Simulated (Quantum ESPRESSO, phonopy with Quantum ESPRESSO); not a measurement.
# RbCl (Pm-3m): linear response and finite displacements, part 2 of 4

Do displaced supercells give the phonons of RbCl (Pm-3m) that linear response gives?

Quantum ESPRESSO 7.5; DFT LDA, scalar-relativistic, plane waves, GBRV ultrasoft pseudopotentials.

So far. Step 2 (A probe with smearing): A gap of 4.5 eV opens on this mesh, so the crystal is taken as an insulator; the start stands at -2.3 GPa. Step 4 (Ground state): The cell stands at 0.002 GPa, close enough for phonons. The relaxed cell has a = 3.783 Å (conventional setting).

## 5. Phonons on a q mesh

Linear response treats each wavevector in the unit cell, with no supercell; the 2×2×2 mesh fixes the range of the force constants to be had.

Input file ph.in:

```
phonons
&inputph
   prefix = 'x'
   outdir = './tmp'
   fildyn = 'x.dyn'
   tr2_ph = 1.0d-18
   epsil = .true.
   ldisp = .true.
   nq1 = 2
   nq2 = 2
   nq3 = 2
/
```

Launch:

```console
OMP_NUM_THREADS=1 mpirun -n 4 ph.x -nk 4 -in ph.in > ph.out
```

Numbers of over 12 decimals in the logs are rounded to 6 here.

What it wrote:

```text
[banners, grids, parts of the stress and lines that vanish by symmetry left out]
[banner, memory and clock lines left out]
Program PHONON v.7.5

     ./tmp/x.save/

     IMPORTANT: XC functional enforced from input :
     Exchange-correlation= PZ
                           (   1   1   0   0   0   0   0)
     Any further DFT definition will be discarded
     Please, verify this is what you really want

     G-vector sticks info

     negative rho (up, down):  7.855E-02 0.000E+00
     Reading collected, re-writing distributed wavefunctions in ./tmp/

     Dynamical matrices for ( 2, 2, 2)  uniform grid of q-points
     (   4 q-points):
       N         xq(1)         xq(2)         xq(3)
       1   0.000000000   0.000000000   0.000000000
       2   0.000000000   0.000000000  -0.500000000
[...]
Number and degeneracy of irreps per q-point
       N         xq(1)         xq(2)         xq(3)   N irreps
       1   0.000000000   0.000000000   0.000000000       2
        3   3
       2   0.000000000   0.000000000  -0.500000000       4
[...]
3   0.000000000  -0.500000000  -0.500000000       4
[...]
4  -0.500000000  -0.500000000  -0.500000000       2
        3   3

     Calculation of q =    0.0000000   0.0000000   0.0000000

     phonons

     bravais-lattice index     =            0
     lattice parameter (alat)  =       7.1487  a.u.
     unit-cell volume          =     365.3302 (a.u.)^3
     number of atoms/cell      =            2
     number of atomic types    =            2
     kinetic-energy cut-off    =      40.0000  Ry
     charge density cut-off    =     240.0000  Ry
     convergence threshold     =      1.0E-18
     beta                      =       0.7000
     number of iterations used =            4
     Exchange-correlation= PZ
                           (   1   1   0   0   0   0   0)

     celldm(1)=    7.14872  celldm(2)=    0.00000  celldm(3)=    0.00000
     celldm(4)=    0.00000  celldm(5)=    0.00000  celldm(6)=    0.00000

     crystal axes: (cart. coord. in units of alat)
               a(1) = (  1.0000  0.0000  0.0000 )
               a(2) = (  0.0000  1.0000  0.0000 )
               a(3) = (  0.0000  0.0000  1.0000 )

     reciprocal axes: (cart. coord. in units 2 pi/alat)
               b(1) = (  1.0000  0.0000  0.0000 )
               b(2) = (  0.0000  1.0000  0.0000 )
               b(3) = (  0.0000  0.0000  1.0000 )

     Atoms inside the unit cell:

     Cartesian axes

     site n.  atom      mass           positions (alat units)
        1  Rb     85.4678   tau(    1) = (    0.00000    0.00000    0.00000  )
        2  Cl     35.4500   tau(    2) = (    0.50000    0.50000    0.50000  )

     Computing dynamical matrix for
                    q = (   0.0000000   0.0000000   0.0000000 )

     49 Sym.Ops. (with q -> -q+G )

     G cutoff =  310.6766  (  22983 G-vectors)     FFT grid: ( 36, 36, 36)
     G cutoff =  207.1178  (  12533 G-vectors)  smooth grid: ( 30, 30, 30)
     number of k points=    20

     PseudoPot. # 1 for Rb read from file:
     ./pseudo/Rb.upf
     Pseudo is Ultrasoft + core correction, Zval =  9.0

     PseudoPot. # 2 for Cl read from file:
     ./pseudo/Cl.upf
     Pseudo is Ultrasoft + core correction, Zval =  7.0

     Mode symmetry, O_h (m-3m)  point group:

     Electric field:
     Dielectric constant
     Born effective charges in two ways

     Atomic displacements:
     There are    2 irreducible representations

     Representation     1      3 modes -  To be done

     Representation     2      3 modes -  To be done

     Alpha used in Ewald sum =   2.4000

     negative rho (up, down):  7.855E-02 0.000E+00

     Electric Fields Calculation

      thresh= 1.000E-02 alpha_mix =  0.700 |ddv_scf|^2 =  1.642E-07

      [... iterations left out ...]
      thresh= 4.005E-10 alpha_mix =  0.700 |ddv_scf|^2 =  1.795E-20

     End of electric fields calculation

          Dielectric constant in cartesian axis

          (       2.913309582       0.000000000       0.000000000 )
          (       0.000000000       2.913309582       0.000000000 )
          (       0.000000000       0.000000000       2.913309582 )

          Effective charges (d Force / dE) in cartesian axis without acoustic sum rule applied (asr)

           atom    1  Rb    Mean Z*:        1.23314
      Ex  (        1.23314        0.00000        0.00000 )
      Ey  (        0.00000        1.23314        0.00000 )
      Ez  (        0.00000        0.00000        1.23314 )
           atom    2  Cl    Mean Z*:       -1.23685
      Ex  (       -1.23685        0.00000        0.00000 )
      Ey  (        0.00000       -1.23685        0.00000 )
      Ez  (        0.00000        0.00000       -1.23685 )

          Effective charges Sum: Mean:       -0.00370
             -0.00370        0.00000        0.00000
              0.00000       -0.00370        0.00000
              0.00000        0.00000       -0.00370

          Effective charges (d Force / dE) in cartesian axis with asr applied:
           atom    1  Rb    Mean Z*:        1.23500
      E*x (        1.23500        0.00000        0.00000 )
      E*y (        0.00000        1.23500        0.00000 )
      E*z (        0.00000        0.00000        1.23500 )
           atom    2  Cl    Mean Z*:       -1.23500
      E*x (       -1.23500        0.00000        0.00000 )
      E*y (        0.00000       -1.23500        0.00000 )
      E*z (        0.00000        0.00000       -1.23500 )

     Representation #   1 modes #   1   2   3

     Self-consistent Calculation

[...]
[... iterations left out ...]
[...]
End of self-consistent calculation

     Convergence has been achieved

     Representation #   2 modes #   4   5   6

     Self-consistent Calculation

[...]
End of self-consistent calculation

     Convergence has been achieved

     Number of q in the star =    1
     List of q in the star:
[...]
Dielectric constant in cartesian axis

          (       2.913309582       0.000000000       0.000000000 )
          (       0.000000000       2.913309582       0.000000000 )
          (       0.000000000       0.000000000       2.913309582 )

          Effective charges (d Force / dE) in cartesian axis without acoustic sum rule applied (asr)

           atom    1  Rb    Mean Z*:        1.23314
      Ex  (        1.23314        0.00000        0.00000 )
      Ey  (        0.00000        1.23314        0.00000 )
      Ez  (        0.00000        0.00000        1.23314 )
           atom    2  Cl    Mean Z*:       -1.23685
      Ex  (       -1.23685        0.00000        0.00000 )
      Ey  (        0.00000       -1.23685        0.00000 )
      Ez  (        0.00000        0.00000       -1.23685 )

          Effective charges Sum: Mean:       -0.00370
             -0.00370        0.00000        0.00000
              0.00000       -0.00370        0.00000
              0.00000        0.00000       -0.00370

          Effective charges (d Force / dE) in cartesian axis with asr applied:
           atom    1  Rb    Mean Z*:        1.23500
      E*x (        1.23500        0.00000        0.00000 )
      E*y (        0.00000        1.23500        0.00000 )
      E*z (        0.00000        0.00000        1.23500 )
           atom    2  Cl    Mean Z*:       -1.23500
      E*x (       -1.23500        0.00000        0.00000 )
      E*y (        0.00000       -1.23500        0.00000 )
      E*z (        0.00000        0.00000       -1.23500 )

          Effective charges (d P / du) in cartesian axis

           atom      1Rb
      Px  (        1.23314        0.00000        0.00000 )
      Py  (        0.00000        1.23314        0.00000 )
      Pz  (        0.00000        0.00000        1.23314 )
           atom      2Cl
      Px  (       -1.23685        0.00000        0.00000 )
      Py  (        0.00000       -1.23685        0.00000 )
      Pz  (        0.00000        0.00000       -1.23685 )

     Diagonalizing the dynamical matrix

     q = (    0.000000000   0.000000000   0.000000000 )

 **************************************************************************
     freq (    1) =      -0.140052 [THz] =      -4.671629 [cm-1]
     freq (    2) =      -0.140052 [THz] =      -4.671629 [cm-1]
     freq (    3) =      -0.140052 [THz] =      -4.671629 [cm-1]
     freq (    4) =       3.610554 [THz] =     120.435109 [cm-1]
     freq (    5) =       3.610554 [THz] =     120.435109 [cm-1]
     freq (    6) =       3.610554 [THz] =     120.435109 [cm-1]
 **************************************************************************

     Mode symmetry, O_h (m-3m)  point group:

     freq (   1-   3) =         -4.7  [cm-1]   --> T_1u G_15  G_4- I
     freq (   4-   6) =        120.4  [cm-1]   --> T_1u G_15  G_4- I

     Calculation of q =    0.0000000   0.0000000  -0.5000000
     [... set-up and bands at k+q left out ...]

     Mode symmetry, D_4h(4/mmm) point group:

     Atomic displacements:
     There are    4 irreducible representations

[...]
Message from routine init_vloc:
     Interpolation table for Vloc re-allocated

     Alpha used in Ewald sum =   2.4000

     negative rho (up, down):  7.855E-02 0.000E+00

     Representation #   1 mode #   1

[...]
Convergence has been achieved

     Representation #   2 modes #   2   3

[...]
Convergence has been achieved

     Representation #   3 mode #   4

[...]
Convergence has been achieved

     Representation #   4 modes #   5   6

[...]
Convergence has been achieved

     Number of q in the star =    3
     List of q in the star:
[...]
Diagonalizing the dynamical matrix

     q = (    0.000000000   0.000000000  -0.500000000 )

[...]
freq (    1) =       1.813696 [THz] =      60.498380 [cm-1]
     freq (    2) =       1.813696 [THz] =      60.498380 [cm-1]
     freq (    3) =       3.144797 [THz] =     104.899133 [cm-1]
     freq (    4) =       3.144797 [THz] =     104.899133 [cm-1]
     freq (    5) =       3.395101 [THz] =     113.248379 [cm-1]
     freq (    6) =       5.029562 [THz] =     167.768144 [cm-1]
[...]
Mode symmetry, D_4h(4/mmm) point group:

     freq (   1-   2) =         60.5  [cm-1]   --> E_u  X_5' M_5'
     freq (   3-   4) =        104.9  [cm-1]   --> E_g  X_5  M_5
     freq (   5-   5) =        113.2  [cm-1]   --> A_2u X_4' M_4'
     freq (   6-   6) =        167.8  [cm-1]   --> A_1g X_1  M_1

     Calculation of q =    0.0000000  -0.5000000  -0.5000000
     [... set-up and bands at k+q left out ...]

     Mode symmetry, D_4h(4/mmm) point group:

     Atomic displacements:
     There are    4 irreducible representations

[...]
Alpha used in Ewald sum =   2.4000

     negative rho (up, down):  7.855E-02 0.000E+00

     Representation #   1 mode #   1

[...]
Convergence has been achieved

     Representation #   2 mode #   2

[...]
Convergence has been achieved

     Representation #   3 modes #   3   4

[...]
Convergence has been achieved

     Representation #   4 modes #   5   6

[...]
Convergence has been achieved

     Number of q in the star =    3
     List of q in the star:
[...]
3  -0.500000000   0.000000000  -0.500000000

     Diagonalizing the dynamical matrix

     q = (    0.000000000  -0.500000000  -0.500000000 )

[...]
freq (    1) =       1.662744 [THz] =      55.463158 [cm-1]
     freq (    2) =       2.365790 [THz] =      78.914270 [cm-1]
     freq (    3) =       2.365790 [THz] =      78.914270 [cm-1]
     freq (    4) =       2.870254 [THz] =      95.741375 [cm-1]
     freq (    5) =       4.467377 [THz] =     149.015660 [cm-1]
     freq (    6) =       4.467377 [THz] =     149.015660 [cm-1]
[...]
Mode symmetry, D_4h(4/mmm) point group:

     freq (   1-   1) =         55.5  [cm-1]   --> A_2u X_4' M_4'
     freq (   2-   3) =         78.9  [cm-1]   --> E_u  X_5' M_5'
     freq (   4-   4) =         95.7  [cm-1]   --> B_1u X_2' M_2'
     freq (   5-   6) =        149.0  [cm-1]   --> E_u  X_5' M_5'

     Calculation of q =   -0.5000000  -0.5000000  -0.5000000
     [... set-up and bands at k+q left out ...]

     Mode symmetry, O_h (m-3m)  point group:

     Atomic displacements:
     There are    2 irreducible representations

     Representation     1      3 modes -  To be done

     Representation     2      3 modes -  To be done

     Alpha used in Ewald sum =   2.4000

     negative rho (up, down):  7.855E-02 0.000E+00

     Representation #   1 modes #   1   2   3

     Self-consistent Calculation

[...]
[... iterations left out ...]
[...]
End of self-consistent calculation

     Convergence has been achieved

     Representation #   2 modes #   4   5   6

     Self-consistent Calculation

      thresh= 1.000E-02 alpha_mix =  0.700 |ddv_scf|^2 =  1.305E-06

      [... iterations left out ...]
      thresh= 1.421E-10 alpha_mix =  0.700 |ddv_scf|^2 =  1.199E-20

     End of self-consistent calculation

     Convergence has been achieved

     Number of q in the star =    1
     List of q in the star:
          1  -0.500000000  -0.500000000  -0.500000000

     Diagonalizing the dynamical matrix

     q = (   -0.500000000  -0.500000000  -0.500000000 )

 **************************************************************************
     freq (    1) =       2.589780 [THz] =      86.385773 [cm-1]
     freq (    2) =       2.589780 [THz] =      86.385773 [cm-1]
     freq (    3) =       2.589780 [THz] =      86.385773 [cm-1]
     freq (    4) =       4.332365 [THz] =     144.512138 [cm-1]
     freq (    5) =       4.332365 [THz] =     144.512138 [cm-1]
     freq (    6) =       4.332365 [THz] =     144.512138 [cm-1]
 **************************************************************************

     Mode symmetry, O_h (m-3m)  point group:

     freq (   1-   3) =         86.4  [cm-1]   --> T_1u G_15  G_4-
     freq (   4-   6) =        144.5  [cm-1]   --> T_2g G_25' G_5+
```

Wall time 2.6 min (4 MPI ranks of Arm Neoverse V1, shared host); 10 min of CPU time.

Numbers from this step:

```
miss of the charge sum rule                                        : 0.003710 e
largest acoustic frequency at the zone centre before the sum rule  : -4.67 cm⁻¹
highest optical zone-centre mode (no LO-TO term)                   : 120.4 cm⁻¹
lowest optical zone-centre mode                                    : 120.4 cm⁻¹
mean high-frequency dielectric constant                            : 2.913
largest Born charge in size (third of the trace)                   : 1.237 e
lowest mode on the q mesh (acoustic ones at the zone centre apart) : 55.46 cm⁻¹
```

Frequencies (cm⁻¹) at each irreducible wavevector; negative means imaginary. Frequencies by wavevector:

```tsv
q (fractions)	star	mode 1	mode 2	mode 3	mode 4	mode 5	mode 6
0 0 0	1	-4.67	-4.67	-4.67	120.4	120.4	120.4
0 0 -0.5	3	60.5	60.5	104.9	104.9	113.2	167.8
0 -0.5 -0.5	3	55.46	78.91	78.91	95.74	149	149
-0.5 -0.5 -0.5	1	86.39	86.39	86.39	144.5	144.5	144.5
```

Born charge (rows field, columns displacement), before the sum rule (e), principal values of the symmetric part by kind of site:

```tsv
atom	atoms with these values	low	middle	high	mean
Rb1	1	1.23	1.23	1.23	1.23
Cl2	1	-1.24	-1.24	-1.24	-1.24
```

In full for Cl2:

```
-1.24  0.00  0.00
 0.00 -1.24  0.00
 0.00  0.00 -1.24
```

High-frequency dielectric tensor:

```
2.91 0.00 0.00
0.00 2.91 0.00
0.00 0.00 2.91
```

The acoustic modes at Γ come out as far as 4.7 cm⁻¹ from zero, where they should vanish, a small numerical error; the Born charges miss their sum rule by 0.0037 e, which is good.

## 6. Fourier transform to real space

The dynamical matrices of the mesh are Fourier-transformed to force constants in real space, after the long-range dipole part is taken out.

Input file q2r.in:

```
&input
   fildyn = 'x.dyn'
   zasr = 'crystal'
   flfrc = 'x.fc'
/
```

Launch:

```console
q2r.x < q2r.in > q2r.out
```

What it wrote:

```text
[banners, grids, parts of the stress and lines that vanish by symmetry left out]
[banner, memory and clock lines left out]
Program Q2R v.7.5

  reading grid info from file x.dyn0

  reading force constants from file x.dyn1
 macroscopic fields = T
   2.91331   0.00000   0.00000
   0.00000   2.91331   0.00000
[...]
na=            1
[...]
na=            2
[...]
0.00000  -1.23685   0.00000
   0.00000   0.00000  -1.23685
  Norm of the difference between old and new effective charges:    0.00453481
  alpha Ewald:    1.294486
  nqs=            1
 q=   0.00000000  0.00000000  0.00000000
  reading force constants from file x.dyn2
  alpha Ewald:    1.294486
  nqs=            3
 q=   0.00000000  0.00000000 -0.50000000
[...]
reading force constants from file x.dyn3
  alpha Ewald:    1.294486
  nqs=            3
[...]
q=  -0.50000000  0.00000000 -0.50000000
  reading force constants from file x.dyn4
  alpha Ewald:    1.294486
  nqs=            1
 q=  -0.50000000 -0.50000000 -0.50000000

      q-space grid ok, #points =    8

      fft-check success (sum of imaginary terms < 10^-12)
```

Elapsed: 0.46 s, on 1 thread.

## 7. Dispersion

From the force constants any wavevector is cheap; points of the mesh come back as solved, but for the sum rule and, in polar crystals, the LO-TO term at Γ; the rest is interpolation.

Input file matdyn.in:

```
&input
   asr = 'crystal'
   flfrc = 'x.fc'
   flfrq = 'x.freq'
   flvec = 'x.modes'
   q_in_band_form = .true.
   q_in_cryst_coord = .true.
/
8
  0.0000000   0.0000000   0.0000000  12  ! GAMMA
  0.0000000   0.5000000   0.0000000  12  ! X
  0.5000000   0.5000000   0.0000000  12  ! M
  0.0000000   0.0000000   0.0000000  12  ! GAMMA
  0.5000000   0.5000000   0.5000000  12  ! R
  0.0000000   0.5000000   0.0000000   1  ! X
  0.5000000   0.5000000   0.5000000  12  ! R
  0.5000000   0.5000000   0.0000000   1  ! M
```

Launch:

```console
matdyn.x -in matdyn.in > matdyn.out
```

What it wrote:

```text
[banner, memory and clock lines left out]
Program MATDYN v.7.5

 mass for atomic type   1 not given; uses mass from file x.fc
 mass for atomic type   2 not given; uses mass from file x.fc
 Norm of the difference between old and new effective charges:    3.972e-17

 Norm of the difference between old and new force-constants:   6.12578e-05
```

It took 0.52 s on 1 thread.

Numbers from this step:

| Item | Value |
| --- | --- |
| lowest frequency on the path | 0 cm⁻¹ |

Matdyn.x, sum rule crystal. Phonon branches along the path, in cm⁻¹:

```tsv
point	branch 1	branch 2	branch 3	branch 4	branch 5	branch 6
Γ	0	0	0	120	120	183
halfway	39	39	75	114	114	178
X	60	60	105	105	113	168
halfway	58	74	95	100	132	156
M	56	79	79	96	149	149
halfway	48	57	89	108	136	156
Γ	0	0	0	120	120	183
halfway	64	64	90	130	130	145
R	86	86	86	144	144	144
halfway	73	73	88	121	133	151
X	60	60	105	105	113	168
jump to R	86	86	86	144	144	144
halfway	73	82	82	123	147	147
M	56	79	79	96	149	149
```

The phonon branches as a text plot (rows in cm⁻¹):

```
    179 |*****                  *****
    172 |     ***             **     *                   *
    164 |        **          *                         **
    156 |          **                 *              **
    149 |            ********          *        *****      ******
    141 |            *     **           ***********       **
    133 |           *        *           **      ****
    126 |          *          ***    ****          * **     **
    118 |***      *           *******               ** *
    111 |   ******           *                        * **    *
    103 |     *******      **                          ***     *
     95 |          * ********                        **         *
     88 |    *      **   **            ****   *******     **
     80 |           ******   *             ***  ****       ******
     72 |   *      *      **          *  **        ***       *
     65 |        **         * *      *  *             ***     *
     57 |     **************           *                **     **
     50 |  *                ** *      *
     42 |   **               **     *
     34 |                     ***    *
     27 | **                   *    *
     19 |                       ** *
     11 |**                      * *
      4 |*                        *
         Γ      X      M          Γ            R        X|R     M
```

All branches are real along the path.

[end of part 2 of 4]

[Host names and launcher messages were left out of these logs when they were recorded.]

[Logs are printed without paths, hosts, clocks, repeated set-up lines and the standing remarks that a program may print on its own settings, such as how far it seeks lower states.]

[Hosts, paths, dates, database ids (printed as entryN), source tags and the programs' standing remarks are cut or masked in the printed files.]
